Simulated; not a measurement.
# Calculated records

Relaxing glassy Ca3Al2Si3O12 (100 atoms). The cell holds 100 atoms: 10 Al, 15 Ca, 60 O and 15 Si. Its edges and angles: a = 10.886 Å, b = 10.886 Å, c = 10.886 Å, α = 90.0°, β = 90.0°, γ = 90.0°. 100 atoms (10 Al, 15 Ca, 60 O, 15 Si) placed at random at 2.84 g/cm^3, melted at 4500 K for 20 ps at fixed volume with the Morse and Coulomb pair potential with partial charges (Pedone, Malavasi, Menziani, Cormack and Segre, J. Phys. Chem. B 110, 11780 (2006)). Quenched from 4500 K to 300 K at 20 K/ps and fixed volume, held 20 ps at zero pressure.; then relaxed. The calculation used Kohn-Sham DFT, PBE, PAW (set soft_2), plane waves, with cutoff 420 eV, 1×1×1 k-mesh, fixed occupations, threads 4, repeats 1×1×1 in one of its runs. The energy change in the relaxation is -87.59 meV/atom and the r.m.s. displacement is 0.258 Å. The largest displacement is 0.569 Å, the free energy per atom is -763.5202 eV/atom and the pressure is 2.526 GPa. The r.m.s. force component is 0.0062 eV/Å and the spacing of highest filled and lowest empty level is 3.893 eV. The wall time of the 3 DFT runs is 2.3 min. It took 3 runs, 2.3 min in all on 4 threads of Intel Xeon Platinum 8375C at 2.90GHz (Ice Lake), shared host (the runs of this entry). Relaxation lowers the energy by 87.6 meV/atom and moves atoms by 0.26 Å r.m.s.; the r.m.s. force component goes from 1.3 to 0.0062 eV/Å, the pressure goes from 7.4 to 2.5 GPa, and the gap from 3.19 to 3.89 eV. By the final cutoffs 5 of 188 bonded pairs parted and 6 joined. From the first step to the last the energy fell by 8.759 eV, and the largest move was 0.57 Å (O65). One k-point samples the zone, so gaps and level spacings can miss the band edges. The highest filled and lowest empty levels differ by 3.89 eV (at Γ alone); a semilocal functional tends to put such gaps too low. In a disordered cell it changes from sample to sample, and tail or defect levels can set it.

[Hosts, paths, dates, database ids (printed as entryN), source tags and the programs' standing remarks are cut or masked in the printed files.]
